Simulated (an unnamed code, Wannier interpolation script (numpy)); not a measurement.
# CdAg: Hall response under strain, part 2 of 2

How sensitive is the Hall response of CdAg to the lattice?

unnamed code; PBE, plane waves, spinors with spin–orbit coupling; Wannier interpolation.

So far. Step 6 (Overlaps and projections): The run wrote the overlaps, projections and energies for the next step. Step 8 (SCF on spinors, the unnamed code): The run, held to time reversal, converged; its Fermi energy lies at 16.32 eV on this program's zero.

## Step 9: Wannier functions

Level of this step: PBE plane-wave DFT on spinors with spin-orbit coupling, PAW potentials; Wannier functions (unnamed code).

The Wannier step is made anew for this run.

Trial orbitals: Cd 5s, Cd 5p, Cd 4d, Ag 5s, Ag 5p and Ag 4d (36 spinor functions). The windows are counted from the Fermi energy of the run before: outer to 35.0 eV above it, frozen to 3.0 eV.

File input.yaml:

```yaml
crystal:
  lattice:
    - [1.64798506, -2.3526865, 0.0]
    - [1.64798506, 2.3526865, 0.0]
    - [0.0, 0.0, 4.88108635]
  atoms:
    - { symbol: Cd, position: [0.5, 0.5, 0.5] }
    - { symbol: Ag, position: [0.0, 0.0, 0.0] }
kpoints:
  mp_grid: { grid: [8, 8, 5] }
scf:
  occupations: { method: fermi_dirac, width: 0.05 }
  n_extra_bands: 15
  max_iter: 120
hamiltonian:
  xc: pbe
magnetization:
  noncollinear: true
  spin_orbit: true
checkpoint:
  read: ck
output:
  wannier:
    kmesh: [5, 5, 3]
    projections:
      - { species: Cd, l: s, shell: 5 }
      - { species: Cd, l: p, shell: 5 }
      - { species: Cd, l: d, shell: 4 }
      - { species: Ag, l: s, shell: 5 }
      - { species: Ag, l: p, shell: 5 }
      - { species: Ag, l: d, shell: 4 }
    seedname: w
    disentanglement:
      window: [6.16, 51.36]
      frozen_window: [6.16, 19.32]
      conv_tol: 1.0e-07
      mix: 1.0
    minimise: true
    conv_tol: 1.0e-05
    max_iter: 1500
    write_tb: true
```

The run is started by

```
dft run input.yaml --threads 4 --pin off --max-ram 9216MiB --backend cpu --events-out ev --progress --plain --runs-dir out
```

Numbers of over 12 decimals in the logs are rounded to 6 here.

The log of the run:

```text
[...]
Crystal: 2 atoms, lattice volume = 37.850 Å³
Basis set: ecut = 420 eV, 751 PW (Γ)
Bands: 54, of which v1, the nominal top of the filled ones, is band 39 counted from 1 (38 counted from 0)
Symmetry: 8 space group operations + 8 with time reversal
[...]
k-points: 63 of 320
Projection manifold: j_resolved (fully-relativistic pseudo-atomic orbitals)
[...]
WARN: <dir> 490 periodic images of 490 elements of H(R) lie 4.88e-4 to 1.95e-3 Å beyond their element's nearest image, near the 9.77e-4 Å window within which an element is shared among its images; whether they share it moves the interpolated H(k) by 3.1e-2 eV (Frobenius norm, root mean square over the Brillouin zone); at the model's own mesh points H(k) does not change
[key lines of the parts left out:]
SCF converged after 3 iterations
Magnetization: |M| = 0.0000 μB,  M = (+0.0000, +0.0000, +0.0000) μB
Free energy (F): -15850.096331 eV
Fermi energy:    16.322582 eV
```

The job ended after 20 s (4 threads of AMD EPYC 9R14 (Zen 4), shared host; peak memory 0.83 GiB).

This step gave:

```yaml
gauge_invariant_spread: 25.78 Å²
total_spread: 32.24 Å²
line_searches_of_the_spread: 42
subspace_iterations: 46
mean_miss_of_frozen_states_between_mesh_points: 0.01474 eV
```

## Step 10: Interpolation on dense meshes

The script again builds its own model from the overlaps and sums it.

File berry.in:

```
seed = w
model = projections
fermi_energy = 16.32260
temperature = 300
threads = 4
electrons = 23
meshes = 20 20 12  45 45 27  65 65 39
reduce_mesh = true
outer_window = 6.16 49.92
frozen_window = 6.16 19.32
subspace_iterations = 15
spread_steps = 150
start = atomic
l_leaves_out = 2 5  # p shells of the metals
broadening = 0.05
bands_file = bands.tsv
path = 0 0 0  -0.5 0.5 0  -0.37266437 0.62733563 0  0.37266437 0.37266437 0  0 0 0  0 0 0.5
check_window = 1.5
```

The run is started by

```
python berry.py berry.in
```

The log of the run:

```text
Wannier interpolation of Berry-phase quantities

 bands 90, functions 36, k-points 75 (5 5 3), neighbours 8
 states in the outer window: 62 to 72; frozen: 22 to 26
 subspace: Omega_I = 25.8510 A^2 after 15 iterations; least singular value of the projections 1.02e-01; spread descent 28 steps; share on the trial orbitals 0.9914
 total spread 41.9478 A^2
   n      centre (A)                     spread (A^2)
   1    1.6480    0.0000    2.4405     1.7226
   2    1.6480    0.0000    2.4405     1.7226
   3    1.6480    0.0000    2.4405     1.8610
   4    1.6480    0.0000    2.4405     1.8610
   5    1.6480    0.0000    2.4405     1.8751
   6    1.6480    0.0000    2.4405     1.8751
[...]
sums are averaged over 16 operations of the point group (8 with time reversal)
 Fermi level of the model for 23 electrons at 300 K: 16.2404 eV (-82 meV from the typed one)

 bands on the path within 1.5 eV of the Fermi level: miss against the run's own, r.m.s. 51.5 meV, largest 140 meV (288 levels)
 model ready after 8 s

 anomalous Hall conductivity at the Fermi level (S/cm)
   mesh            T = 0: yz          zx          xy    |  T: yz          zx          xy       seconds   points summed
   20   20   12          0.0         0.0         0.0  |         0.0         0.0         0.0       2.4      4800
   45   45   27          0.0         0.0         0.0  |         0.0         0.0         0.0       4.6      9375
   65   65   39          0.0         0.0         0.0  |         0.0         0.0         0.0      12.2     25725
 mesh 20 20 12: spin Hall z:xy x:yz y:zx      23.6      49.0      65.4; orbital      54.7      15.5     176.2; Nernst   0.000   0.000   0.000
 mesh 45 45 27: spin Hall z:xy x:yz y:zx      22.8      74.8     109.3; orbital      54.5      25.8     187.8; Nernst   0.000   0.000   0.000
 mesh 65 65 39: spin Hall z:xy x:yz y:zx      33.7      44.1      56.8; orbital      50.7      25.2     226.4; Nernst   0.000   0.000   0.000
 largest part removed by the averaging on the shifted mesh 20 20 12 (noise of model and mesh): ahc 0, shc 28, ohc 15

 at the Fermi level, T = 300 K: states below 22.998, density of states 0.554 /eV a cell
[...]
plasma energies xx yy zz (eV):    8.712    9.450    8.566
[...]
spin Hall conductivity ((hbar/e) S/cm); rows current, columns field
   x         0.0        0.0        0.0
             0.0        0.0       44.1
             0.0      -47.2        0.0
   y         0.0        0.0      -55.1
             0.0        0.0        0.0
            56.8        0.0        0.0
   z         0.0       33.7        0.0
           -33.9        0.0        0.0
             0.0        0.0        0.0
 orbital (atom-centred) Hall conductivity ((hbar/e) S/cm); rows current, columns field
   x         0.0        0.0        0.0
             0.0        0.0       25.2
             0.0     -142.4        0.0
   y         0.0        0.0      -17.1
             0.0        0.0        0.0
           226.4        0.0        0.0
   z         0.0       50.7        0.0
           -18.0        0.0        0.0
             0.0        0.0        0.0
[...]
done after 27 s
```

Elapsed: 28 s, on 4 threads; peak memory 0.42 GiB.

The model misses the run's bands near the Fermi energy by more than 50 meV r.m.s. or 400 meV, so its sums are not taken as properties.

Numbers from this step:

- least singular value of the projections: 0.1017
- miss along the path near the Fermi energy, r.m.s.: 0.05153 eV
- miss along the path near the Fermi energy, largest: 0.1396 eV

## Step 11: What came out

- comparison: none obtained

**Reading.** Fewer than two runs gave values that stand (unstrained: the model missed its limits, volume strain +0.030: the model missed its limits and axial strain +0.040: the model missed its limits), so the series gives no comparison.

[Logs and program files are shortened in this print: banners, set-up blocks, solver, clock and traceback lines can be left out without a mark of their own.]

[Logs are printed without paths, hosts, clocks, repeated set-up lines and the standing remarks that a program may print on its own settings, such as how far it seeks lower states.]

[Hosts, paths, dates, database ids (printed as entryN), source tags and the programs' standing remarks are cut or masked in the printed files.]

[Where a cell is said to come from a database of computed structures, the database is the Materials Project.]

[Lattice constants of own cells that a recipe calls measured were typed without a cited source.]
